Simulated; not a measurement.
# The substitutional impurity Lu_Al in AlN (F-43m) at charge +1

Aim: the structure, spin and electronic states of Lu_Al in AlN (F-43m) with charge +1. The model is a cell of 54 host atoms with 1 Al taken out and 1 Lu put in.

Calculated with an electronic-structure code; plane-wave PAW DFT, r2SCAN; relaxation and single points of a defect supercell at fixed charge in a uniform background.

## Step 1: The structure

The cell holds 54 atoms: 26 Al, 27 N and 1 Lu. Its edges and angles: a = 9.269 Å, b = 9.269 Å, c = 9.269 Å, α = 60.0°, β = 60.0°, γ = 60.0°. It derives from AlN (space group F-43m). Nearest the centre at fractional (0.333, 0.667, 0.667): Lu35 at 0.00 Å, N34 at 1.89 Å, N30 at 1.89 Å, N18 at 1.89 Å, N36 at 1.89 Å, Al23 at 3.09 Å, Al31 at 3.09 Å, Al5 at 3.09 Å. The cell carries charge +1.

Structure file:

```xyz
54
Lattice="0.0000 6.5542 6.5542 6.5542 0.0000 6.5542 6.5542 6.5542 0.0000" Properties=species:S:1:pos:R:3 pbc="T T T"
Al    0.0000    0.0000    0.0000
N     1.0924    1.0924    1.0924
Al    2.1847    2.1847    0.0000
N     3.2771    3.2771    1.0924
Al    4.3695    4.3695    0.0000
N     5.4618    5.4618    1.0924
Al    2.1847    0.0000    2.1847
N     3.2771    1.0924    3.2771
Al    4.3695    2.1847    2.1847
N     5.4618    3.2771    3.2771
Al    6.5542    4.3695    2.1847
N     7.6466    5.4618    3.2771
Al    4.3695    0.0000    4.3695
N     5.4618    1.0924    5.4618
Al    6.5542    2.1847    4.3695
N     7.6466    3.2771    5.4618
Al    8.7389    4.3695    4.3695
N     9.8313    5.4618    5.4618
Al    0.0000    2.1847    2.1847
N     1.0924    3.2771    3.2771
Al    2.1847    4.3695    2.1847
N     3.2771    5.4618    3.2771
Al    4.3695    6.5542    2.1847
N     5.4618    7.6466    3.2771
Al    2.1847    2.1847    4.3695
N     3.2771    3.2771    5.4618
Al    4.3695    4.3695    4.3695
N     5.4618    5.4618    5.4618
Al    6.5542    6.5542    4.3695
N     7.6466    7.6466    5.4618
Al    4.3695    2.1847    6.5542
N     5.4618    3.2771    7.6466
Al    6.5542    4.3695    6.5542
N     7.6466    5.4618    7.6466
Lu    8.7389    6.5542    6.5542
N     9.8313    7.6466    7.6466
Al    0.0000    4.3695    4.3695
N     1.0924    5.4618    5.4618
Al    2.1847    6.5542    4.3695
N     3.2771    7.6466    5.4618
Al    4.3695    8.7389    4.3695
N     5.4618    9.8313    5.4618
Al    2.1847    4.3695    6.5542
N     3.2771    5.4618    7.6466
Al    4.3695    6.5542    6.5542
N     5.4618    7.6466    7.6466
Al    6.5542    8.7389    6.5542
N     7.6466    9.8313    7.6466
Al    4.3695    4.3695    8.7389
N     5.4618    5.4618    9.8313
Al    6.5542    6.5542    8.7389
N     7.6466    7.6466    9.8313
Al    8.7389    8.7389    8.7389
N     9.8313    9.8313    9.8313
```

The host's dielectric constants go in as inputs: 4.64 for the electrons alone, 8.51 with the ions, computed on the host (DFPT, PBEsol, on the r2SCAN cell), and a cell off the functional's own equilibrium shifts the ionic part.

The cell's shortest repeat is 9.3 Å.

Spin is on, and the cell's moment is fixed at 1 μB.

## Step 2: Relaxation, r2SCAN

Each atom starts 0.05 Å or so off its site in a random direction: a symmetric start keeps its symmetry, and would miss off-centre moves and Jahn–Teller distortions. Forces are taken at one point at (¼, ¼, ¼). The cell holds 1 electron fewer than the neutral one, with a uniform background that keeps it neutral on the whole. The electron count is odd, so at least one spin is unpaired; this run locks the moment at 1 μB.

Input file qp1_M1.relax/input.yaml:

```yaml
crystal:
  lattice:
    - [0.0, 2.18472995, 2.18472995]
    - [2.18472995, 0.0, 2.18472995]
    - [2.18472995, 2.18472995, 0.0]
  atoms:
    - { symbol: Al, position: [0.0, 0.0, 0.0] }
    - { symbol: "N", position: [0.25, 0.25, 0.25] }
  supercell: [3, 3, 3]
  defects: [{ substitution: { at: 34, symbol: Lu } }]
total_charge: 1
basis:
  ecutwfc: 500
  xc_grid: 2
hamiltonian:
  xc: r2scan
  pseudopotentials: { kind: paw, paw: { folder: soft_1 } }
kpoints:
  mp_grid: { grid: [1, 1, 1], shift: [0.25, 0.25, 0.25] }
magnetization:
  spin_polarized: true
  initial_magnetization: 1
  spin_locking: { lock_magnetization: hard }
scf:
  occupations: { method: fixed }
  max_iter: 100
output:
  forces: true
  charged_corrections: { epsilon: 4.64, static_epsilon: 8.51 }
relax:
  f_tol: 0.02
  max_steps: 80
  random_displacement: { amplitude: 0.05, seed: 2321 }
checkpoint:
  write: "../qp1_M1.relax.run"
  compress: false
  write_wavefunctions: true
  write_every: 100000
```

Command:

```
$ dft run input.yaml --threads 4 --pin off --max-ram 7536MiB --backend cpu --events-out ev --progress --plain --runs-dir out
```

Numbers of over 12 decimals in the logs are rounded to 6 here.

Log:

```text
[... repeated set-up lines and file paths are left out, and long positions are rounded to six places ...]
Warning: This run holds its total moment fixed (magnetization.spin_locking.lock_magnetization: hard) and mixes its density by anderson or broyden (scf.mixing.algorithm, typed or taken by auto). [...]
Engine: dft, x86_64-unknown-linux-gnu
Pseudopotentials: kind: paw
Pseudopotential: Al, paw, valence charge 3, recommended cutoff 500 eV (meta_gga), soft_1/Al.paw
Pseudopotential: N, paw, valence charge 5, recommended cutoff 500 eV (meta_gga), soft_1/N.paw
Pseudopotential: Lu, paw, valence charge 25, recommended cutoff 500 eV (meta_gga), soft_1/Lu.paw
Functional definition: r2SCAN
  parameter k0 = 0.174
  parameter k1 = 0.065
  parameter a1 = 4.9479
  exchange = r2scan_x(k0 = k0, k1 = k1, a1 = a1)
  correlation = r2scan_c
Crystal: 54 atoms, lattice volume = 563.102 Å³
Basis set: ecut = 500 eV, 14331 PW (Γ), exchange–correlation on 144×144×144 points (8 copies of the dense FFT grid, shifted against one another)
Bands: 173, of which v1, the nominal top of the filled ones, is band 119 counted from 1 (118 counted from 0)
Symmetry: 1 space group operations
k-points: 1
Non-local potential: Al, projectors of the file, l = 0: 2, l = 1: 2, l = 2: 1
Non-local potential: N, projectors of the file, l = 0: 2, l = 1: 2, l = 2: 1
Non-local potential: Lu, projectors of the file, l = 0: 3, l = 1: 2, l = 2: 2, l = 3: 3
PAW form: soft (Blöchl's): semilocal exchange-correlation on the pseudo side does not see the compensation charge
PAW frozen core: Al, regenerated for the run's functional (the file was generated under x = pbe(κ = 0.804, μ = 0.219515), c = pbe(β = 0.066725))
PAW frozen core: N, regenerated for the run's functional (the file was generated under x = pbe(κ = 0.804, μ = 0.219515), c = pbe(β = 0.066725))
PAW frozen core: Lu, regenerated for the run's functional (the file was generated under x = pbe(κ = 0.804, μ = 0.219515), c = pbe(β = 0.066725))
PAW one-centre angular grid: Al, 302 points (default); XC on 160 Gauss nodes
PAW one-centre angular grid: N, 302 points (default); XC on 160 Gauss nodes
PAW one-centre angular grid: Lu, 974 points (default); XC on 160 Gauss nodes
Initial density: superposition of atomic densities (chi_scale 0.1, normalization cell, long waves kept (reshape's long-wave potential 0.35 eV rms))
Starting moments: Σ|m| = 1 μB on 54 of 54 sites
Initial wavefunctions: pseudopotential atomic-orbital guess
Functional: x = r2scan, c = r2scan; τ floored in thin density (d = 2e-4 eV/Å³)
SCF iter   1: F=—  HF=-39320.266975 eV  |F-HF|=—  |Δ(HF+E_count)|=         —  Δρ=7.30e-2 (↑7.30e-2 ↓7.20e-2)  dr2=1.82e2  dr2_τ=3.94e0  dr2_m=9.55e-2  M=1.000 μB ∫|m|=1.016 μB  β_m=1.20  ethr=3.10e-3  ⟨swp⟩=5.0  Hψ=1164  notcnv=0  defer=104
preconditioner: auto → Resta (q_TF=auto, 2.362 Å⁻¹)  ε∞=3.4  [insulator: Δε(μ)=0.035 eV  Ē_g=15.290 eV  n_scr=136 (ndim 8)  ℏωp=23.7 eV  f_vac=0.000  ε∞_Penn≈3.4]
spin=Collinear: Resta preconditioning applied to the charge; magnetization (m = ρ↑ − ρ↓) channel mixes plain (no charge-response kernel on spin).
SCF iter   2: F=—  HF=-39283.009822 eV  |F-HF|=—  |Δ(HF+E_count)|=    3.73e1  Δρ=3.97e-2 (↑3.97e-2 ↓3.94e-2)  dr2=5.87e1  dr2_τ=2.72e-1  dr2_m=3.54e-3  M=1.000 μB ∫|m|=1.160 μB  β_m=1.20  ethr=3.10e-3  ⟨swp⟩=4.0  Hψ=806  notcnv=0  defer=102  κ⁻¹=1.0e0(r=1)
SCF iter   3: F=—  HF=-39271.292806 eV  |F-HF|=—  |Δ(HF+E_count)|=    1.17e1  Δρ=1.88e-2 (↑1.80e-2 ↓1.88e-2)  dr2=5.80e0  dr2_τ=7.46e-2  dr2_m=4.04e-2  M=1.000 μB ∫|m|=1.230 μB  β_m=1.20  ethr=3.10e-3  ⟨swp⟩=4.0  Hψ=622  notcnv=0  defer=101  κ⁻¹=6.6e-2(r=2)
SCF iter   4: F=—  HF=-39271.411943 eV  |F-HF|=—  |Δ(HF+E_count)|=   1.19e-1  Δρ=1.45e-2 (↑1.28e-2 ↓1.45e-2)  dr2=2.16e0  dr2_τ=3.73e-2  dr2_m=6.56e-2  M=1.000 μB ∫|m|=1.215 μB  β_m=1.20  ethr=2.45e-3  ⟨swp⟩=2.0  Hψ=608  notcnv=0  defer=100  κ⁻¹=2.1e-2(r=3)
SCF iter   5: F=—  HF=-39271.578004 eV  |F-HF|=—  |Δ(HF+E_count)|=   1.66e-1  Δρ=8.97e-3 (↑8.75e-3 ↓8.97e-3)  dr2=1.06e0  dr2_τ=1.34e-2  dr2_m=2.76e-3  M=1.000 μB ∫|m|=1.162 μB  β_m=1.20  ethr=9.11e-4  ⟨swp⟩=2.0  Hψ=535  notcnv=0  defer=105  κ⁻¹=4.1e-3(r=4)
SCF iter   6: F=—  HF=-39271.826251 eV  |F-HF|=—  |Δ(HF+E_count)|=   2.48e-1  Δρ=5.44e-3 (↑3.90e-3 ↓5.44e-3)  dr2=3.16e-1  dr2_τ=5.63e-3  dr2_m=1.94e-2  M=1.000 μB ∫|m|=1.154 μB  β_m=1.20  ethr=4.47e-4  ⟨swp⟩=2.5  Hψ=490  notcnv=0  defer=105  κ⁻¹=1.1e-3(r=5)
SCF iter   7: F=—  HF=-39271.866841 eV  |F-HF|=—  |Δ(HF+E_count)|=   4.06e-2  Δρ=2.94e-3 (↑2.72e-3 ↓2.94e-3)  dr2=1.33e-1  dr2_τ=1.26e-3  dr2_m=1.49e-3  M=1.000 μB ∫|m|=1.143 μB  β_m=1.20  ethr=1.33e-4  ⟨swp⟩=2.0  Hψ=346  notcnv=0  defer=105  κ⁻¹=5.5e-4(r=6)
SCF iter   8: F=—  HF=-39271.875546 eV  |F-HF|=—  |Δ(HF+E_count)|=   8.71e-3  Δρ=3.06e-3 (↑1.22e-3 ↓3.06e-3)  dr2=1.01e-1  dr2_τ=9.06e-4  dr2_m=8.39e-3  M=1.000 μB ∫|m|=1.142 μB  β_m=1.20  ethr=5.62e-5  ⟨swp⟩=2.0  Hψ=544  notcnv=0  defer=105  κ⁻¹=2.2e-4(r=7)
SCF iter   9: F=—  HF=-39271.875796 eV  |F-HF|=—  |Δ(HF+E_count)|=   2.50e-4  Δρ=3.32e-3 (↑7.62e-4 ↓3.32e-3)  dr2=9.40e-2  dr2_τ=4.91e-4  dr2_m=1.85e-2  M=1.000 μB ∫|m|=1.137 μB  β_m=1.20  ethr=4.27e-5  ⟨swp⟩=3.0  Hψ=421  notcnv=0  defer=105  κ⁻¹=1.9e-4(r=8)
SCF iter  10: F=—  HF=-39271.872860 eV  |F-HF|=—  |Δ(HF+E_count)|=   2.94e-3  Δρ=2.18e-3 (↑4.88e-4 ↓2.18e-3)  dr2=4.27e-2  dr2_τ=2.68e-4  dr2_m=4.85e-3  M=1.000 μB ∫|m|=1.140 μB  β_m=1.20  ethr=3.96e-5  ⟨swp⟩=2.0  Hψ=441  notcnv=0  defer=105  κ⁻¹=4.3e-5(r=8)
SCF iter  11: F=—  HF=-39271.870852 eV  |F-HF|=—  |Δ(HF+E_count)|=   2.01e-3  Δρ=4.61e-4 (↑2.52e-4 ↓4.61e-4)  dr2=2.17e-3  dr2_τ=3.76e-5  dr2_m=2.18e-4  M=1.000 μB ∫|m|=1.139 μB  β_m=1.20  ethr=1.80e-5  ⟨swp⟩=2.0  Hψ=427  notcnv=0  defer=105  κ⁻¹=2.6e-4(r=8)
SCF iter  12: F=—  HF=-39271.871005 eV  |F-HF|=—  |Δ(HF+E_count)|=   1.53e-4  Δρ=5.42e-4 (↑1.44e-4 ↓5.42e-4)  dr2=2.94e-3  dr2_τ=2.75e-5  dr2_m=3.48e-4  M=1.000 μB ∫|m|=1.139 μB  β_m=1.20  ethr=9.14e-7  ⟨swp⟩=2.0  Hψ=482  notcnv=0  defer=102  κ⁻¹=1.8e-4(r=8)
SCF iter  13: F=—  HF=-39271.871437 eV  |F-HF|=—  |Δ(HF+E_count)|=   4.32e-4  Δρ=7.45e-4 (↑1.14e-4 ↓7.45e-4)  dr2=5.55e-3  dr2_τ=3.30e-5  dr2_m=6.11e-4  M=1.000 μB ∫|m|=1.139 μB  β_m=1.20  ethr=9.14e-7  ⟨swp⟩=2.0  Hψ=480  notcnv=0  defer=105  κ⁻¹=5.5e-5(r=8)
SCF iter  14: F=—  HF=-39271.871501 eV  |F-HF|=—  |Δ(HF+E_count)|=   6.46e-5  Δρ=2.28e-4 (↑7.74e-5 ↓2.28e-4)  dr2=4.31e-4  dr2_τ=2.04e-6  dr2_m=4.21e-5  M=1.000 μB ∫|m|=1.139 μB  β_m=1.20  ethr=9.14e-7  ⟨swp⟩=2.0  Hψ=482  notcnv=0  defer=105  κ⁻¹=1.7e-5(r=8)
[...]
SCF iter   2: F=—  HF=-39275.763379 eV  |F-HF|=—  |Δ(HF+E_count)|=   7.17e-5  Δρ=7.58e-5 (↑6.89e-5 ↓7.58e-5)  dr2=8.41e-5  dr2_τ=4.88e-7  dr2_m=1.66e-6  M=1.000 μB ∫|m|=1.167 μB  β_m=1.20  ethr=1.19e-7  ⟨swp⟩=2.0  Hψ=560  notcnv=0  defer=98  κ⁻¹=1.0e0(r=1)
SCF iter   3: F=—  HF=-39275.763090 eV  |F-HF|=—  |Δ(HF+E_count)|=   2.88e-4  Δρ=3.75e-5 (↑3.24e-5 ↓3.75e-5)  dr2=2.12e-5  dr2_τ=1.06e-7  dr2_m=1.81e-7  M=1.000 μB ∫|m|=1.167 μB  β_m=1.20  ethr=3.55e-8  ⟨swp⟩=2.0  Hψ=483  notcnv=0  defer=94  κ⁻¹=1.0e-1(r=2)
SCF iter   4: F=—  HF=-39275.763089 eV  |F-HF|=—  |Δ(HF+E_count)|=   1.90e-6  Δρ=2.08e-5 (↑2.08e-5 ↓1.83e-5)  dr2=4.17e-6  dr2_τ=8.85e-8  dr2_m=7.90e-8  M=1.000 μB ∫|m|=1.167 μB  β_m=1.20  ethr=8.95e-9  ⟨swp⟩=2.0  Hψ=484  notcnv=0  defer=103  κ⁻¹=2.0e-2(r=3)
SCF iter   5: F=—  HF=-39275.763090 eV  |F-HF|=—  |Δ(HF+E_count)|=   1.83e-6  Δρ=1.41e-5 (↑1.37e-5 ↓1.41e-5)  dr2=1.80e-6  dr2_τ=2.92e-8  dr2_m=2.14e-8  M=1.000 μB ∫|m|=1.167 μB  β_m=1.20  ethr=1.76e-9  ⟨swp⟩=2.0  Hψ=403  notcnv=0  defer=103  κ⁻¹=1.7e-3(r=4)
SCF iter   6: F=—  HF=-39275.763091 eV  |F-HF|=—  |Δ(HF+E_count)|=   8.25e-7  Δρ=8.68e-6 (↑7.79e-6 ↓8.68e-6)  dr2=6.15e-7  dr2_τ=1.12e-8  dr2_m=2.95e-8  M=1.000 μB ∫|m|=1.167 μB  β_m=1.20  ethr=7.60e-10  ⟨swp⟩=2.0  Hψ=487  notcnv=0  defer=103  κ⁻¹=6.8e-4(r=5)
SCF iter   7: F=—  HF=-39275.763091 eV  |F-HF|=—  |Δ(HF+E_count)|=   2.50e-7  Δρ=4.88e-6 (↑3.84e-6 ↓4.88e-6)  dr2=2.10e-7  dr2_τ=4.17e-9  dr2_m=1.46e-8  M=1.000 μB ∫|m|=1.167 μB  β_m=1.20  ethr=2.59e-10  ⟨swp⟩=2.0  Hψ=484  notcnv=0  defer=103  κ⁻¹=3.5e-4(r=6)
SCF iter   8: F=-39275.763091 eV  HF=-39275.763091 eV  |F-HF|=6.71e-9  |Δ(HF+E_count)|=   9.49e-9  Δρ=1.01e-6 (↑8.02e-7 ↓1.01e-6)  dr2=1.09e-8  dr2_τ=1.59e-10  dr2_m=3.14e-10  M=1.000 μB ∫|m|=1.167 μB  ethr=4.22e-11  ⟨swp⟩=4.0  Hψ=1061  notcnv=0
SCF 8 converged in 8 iterations: F = -39275.763091 eV  dr2 = 1.09e-8
relax step   8: F+E_penalty+E_count = -39275.76309145 eV  Δ(F+E_penalty+E_count) = -4.571e-5 eV  max|allowed force component| = 6.777e-3 eV/Å  Δτ_max = 0.0018 Å  (8 SCF iters, accepted)
NSCF: frozen V_eff on 1 k-points
the band table was solved once a step of the walk had ended and its energy, with any forces and stress, was formed, with the checks that follow a solve (1852 applications of the Hamiltonian). They found nothing against the state; [...]
iter 1 solved again at ethr=4.60e-12 eV; its pass at ethr=3.10e-3 eV (dr2=1.09e-8 eV) is discarded
SCF iter   1: F=—  HF=-39275.763091 eV  |F-HF|=—  |Δ(HF+E_count)|=         —  Δρ=1.01e-6 (↑8.02e-7 ↓1.01e-6)  dr2=1.09e-8  dr2_τ=1.59e-10  dr2_m=3.14e-10  M=1.000 μB ∫|m|=1.167 μB  β_m=1.20  ethr=4.60e-12  ⟨swp⟩=1.0  Hψ=960  notcnv=0
SCF iter   2: F=-39275.763091 eV  HF=-39275.763091 eV  |F-HF|=4.79e-9  |Δ(HF+E_count)|=   5.35e-9  Δρ=6.96e-7 (↑6.43e-7 ↓6.96e-7)  dr2=6.76e-9  dr2_τ=4.90e-11  dr2_m=2.69e-11  M=1.000 μB ∫|m|=1.167 μB  ethr=4.60e-12  ⟨swp⟩=3.0  Hψ=739  notcnv=0
SCF 9 converged in 2 iterations: F = -39275.763091 eV  dr2 = 6.76e-9
NSCF: frozen V_eff on 1 k-points
the band table was solved once a step of the walk had ended and its energy, with any forces and stress, was formed, with the checks that follow a solve (1327 applications of the Hamiltonian). They found nothing against the state; [...]
SCF converged after 2 iterations
Stability not checked: this state was not tested for a lower state beside it, because the mixer in use, unlike msr1, does not test its closes by its own steps (another_mixer; see scf.mixing.algorithm and scf.lower_state_search)
Magnetization: 1.0000 μB (119.0000 up, 118.0000 down)
Absolute magnetization: 1.1712 μB (∫|ρ↑−ρ↓|, with the PAW one-centre terms)
Spin contamination: 0.0054 ħ² per cell (⟨S²⟩ above its minimum at these occupations)
Per-site moments (μB) at R_I (Å): [(-7.174953321931636e-6, 0.779980), (-0.000296918, 0.777586), (2.630206922972455e-5, 0.778117), [... 51 left out ...]
Free energy (F): -39275.763091 eV
Harris-Foulkes:  -39275.763091 eV  (|F-HF|=4.79e-9)
Internal energy: -39275.763091 eV  (E = F + TS)
E sigma→0 (E₀):  -39275.763091 eV
Fermi energy:    7.219633 (↑ 7.178166, ↓ 7.219633) eV
--- Per-component energies (eV) ---
  E_band       = 295.785815
  E_kinetic    = 4664.190962
  E_local      = -15150.778213  (includes V_loc(G=0)·N_el)
  E_nonlocal   = 1839.896374
  E_hartree    = 6282.071939
  E_xc         = -2765.875700
  E_vxc        = -3430.515452  (∫ρ·V_xc dr)
  E_paw        = -23287.842538  (= ΣΔE_a)
  E_vpaw       = -375.183607  (= ΣTr[D̂ρ^β])
  E_aug_tail   = -0.000153  (compensation charges beyond the density's cutoff)
  E_vtau       = 184.032597  (kinetic-family band-sum trace: ∫τ·v_τ [+ j·A + Jᵃ·Aᵃ] dr)
  E_ewald      = -10855.737806
  E_core_change = -1.687955  (= ΣΔE_core)
  E_smearing   = -0.000000  (= −TS)
  E_closure    = 0.000000  (closes the sum)
  E_deformation_potential = 17.803297  (in the stress; not in F)
  Σ components = -39275.763091   (vs F -39275.763091, Δ=0.00e0)
--- Forces (eV/Å), atoms counted from 1 ---
  atom   1  Al     0.00040267     0.00075130    -0.00037361
  atom   2  N      0.00013278    -0.00064222    -0.00161063
  [... 2 atoms left out ...]
  atom   5  Al     0.00228766    -0.00141765    -0.00002112
  [... 7 atoms left out ...]
  atom  13  Al    -0.00142347     0.00244435    -0.00009108
  [... 4 atoms left out ...]
  atom  18  N      0.00278158     0.00256199    -0.00431894
  [... 4 atoms left out ...]
  atom  23  Al    -0.00042571     0.00031849    -0.00112655
  [... 6 atoms left out ...]
  atom  30  N     -0.00057438    -0.00340040     0.00391548
  atom  31  Al    -0.00047643     0.00080669    -0.00072099
  [... 2 atoms left out ...]
  atom  34  N     -0.00288652     0.00687114    -0.00147268
  atom  35  Lu     0.00410938    -0.00034093    -0.00149061
  atom  36  N      0.00058574     0.00142100     0.00037169
  [... 16 atoms left out ...]
  atom  53  Al    -0.00079999    -0.00233106    -0.00390417
  [... 1 atom left out ...]
  max |Σ_I F_I| component: 2.22e-2 eV/Å
--- Charged-cell corrections in eV (Makov–Payne, q = +1.000 e, ε = 8.510) ---
  F (periodic)     = -39275.763091  (uncorrected; the corrections below are reported, never added to it)
  E_corr1          = +0.295917  (monopole, q²α_M/2εL)
  F Makov-Payne    = -39275.467175  (F + E_corr1; no measured alignment; for a localised charge, not one spread in a band: unchecked)
  no potential alignment in this run, which stands beside a crystal: run the host's input off dft write-host-input, and read the two finished runs by dft place-levels (neither reads a slab, a wire or a sheet, whose cell leaves a vacuum)
--- Band table (eV) ---
  k-point 0 ↑: bands = ["-47.5536", "-18.0349", "-17.9078", "-17.8702", [... 165 left out ...] "18.6722", "18.8042", "18.8382", "19.0095"]
  k-point 0 ↓: bands = ["-47.5133", "-17.9216", "-17.8661", "-17.8601", [... 165 left out ...] "18.6863", "18.8154", "18.8438", "19.0472"]
--- Relaxed structure (8 steps of the walk, 7 accepted, 0 SCFs on fresh bases) ---
  F+E_penalty+E_count = -39275.76309145 eV   max|allowed force component| = 6.777e-3 eV/Å
  atoms:
    - { symbol: Al, position: [-0.000774, 0.000198, 0.001424] }
    - { symbol: N, position: [0.083390, 0.083468, 0.084831] }
    [... 2 atoms left out ...]
    - { symbol: Al, position: [-0.003915, 0.002707, 0.669124] }
    [... 7 atoms left out ...]
    - { symbol: Al, position: [-0.000792, 0.666047, 0.002730] }
    [... 4 atoms left out ...]
    - { symbol: N, position: [0.064478, 0.755322, 0.758038] }
    [... 4 atoms left out ...]
    - { symbol: Al, position: [0.332335, 0.002438, 0.668285] }
    [... 6 atoms left out ...]
    - { symbol: N, position: [0.422740, 0.391978, 0.762308] }
    - { symbol: Al, position: [0.332469, 0.666640, 0.000671] }
    [... 2 atoms left out ...]
    - { symbol: N, position: [0.432738, 0.769745, 0.366120] }
    - { symbol: Lu, position: [0.340123, 0.667265, 0.648254] }
    - { symbol: N, position: [0.422553, 0.755689, 0.755084] }
    [... 16 atoms left out ...]
    - { symbol: Al, position: [0.669343, 0.666433, 0.668060] }
    [... 1 atom left out ...]
```

The job ended after 2 min (4 threads of Intel Xeon Platinum 8488C (Sapphire Rapids), shared host; peak memory 2 GiB; 7.7 min of CPU time).

Relaxation path:

| step | energy less that of the first step (eV) | largest force component (eV/Å) |
| --- | --- | --- |
| 1 | 0.0000 | 4.7266 |
| 2 | -3.1658 | 1.5139 |
| 3 | -3.7234 | 0.8630 |
| 4 | -3.8685 | 0.3159 |
| 5 | -3.8168 | 0.4129 |
| 6 | -3.8902 | 0.0692 |
| 7 | -3.8915 | 0.0092 |
| 8 | -3.8915 | 0.0068 |

Relaxation step 5 was tried and not accepted.

The atoms that moved most (Å, from the sites as typed, ahead of the random displacement, the mean shift of all atoms taken out):

| atom | dx | dy | dz | length |
| --- | --- | --- | --- | --- |
| N34 | -0.204 | -0.224 | 0.231 | 0.381 |
| N30 | -0.083 | 0.123 | -0.126 | 0.194 |
| Lu35 | -0.119 | -0.074 | 0.045 | 0.147 |
| N18 | 0.085 | -0.069 | -0.092 | 0.143 |
| N36 | 0.069 | 0.074 | 0.072 | 0.124 |
| Al33 | -0.075 | -0.085 | -0.027 | 0.116 |
| Al21 | 0.046 | -0.072 | 0.074 | 0.113 |
| Al51 | -0.069 | 0.030 | 0.081 | 0.111 |

The largest force component ends at 0.0068 eV/Å, within the tolerance of 0.02 eV/Å. The energy fell by 3.89 eV, counted from the randomly displaced start.

Neighbours of Lu35 at the end:

| atom | distance (Å) |
| --- | --- |
| N30 | 2.091 |
| N18 | 2.092 |
| N36 | 2.105 |
| N34 | 2.136 |
| Al33 | 3.067 |
| Al51 | 3.082 |
| Al29 | 3.095 |
| Al47 | 3.109 |
| Al21 | 3.113 |
| Al17 | 3.115 |
| Al53 | 3.143 |
| Al5 | 3.153 |
| Al23 | 3.167 |

[end of part 1 of 2]

[Logs are printed without paths, hosts, clocks, repeated set-up lines and the standing remarks that a program may print on its own settings, such as how far it seeks lower states.]

[Hosts, paths, dates, database ids (printed as entryN), source tags and the programs' standing remarks are cut or masked in the printed files.]

[A defect's name tells the site on which it was built; relaxed atoms can leave that site.]

[For some hosts the program warned that the k-mesh of the response run may be too coarse for force constants and the static dielectric constant; such warnings are not shown here.]
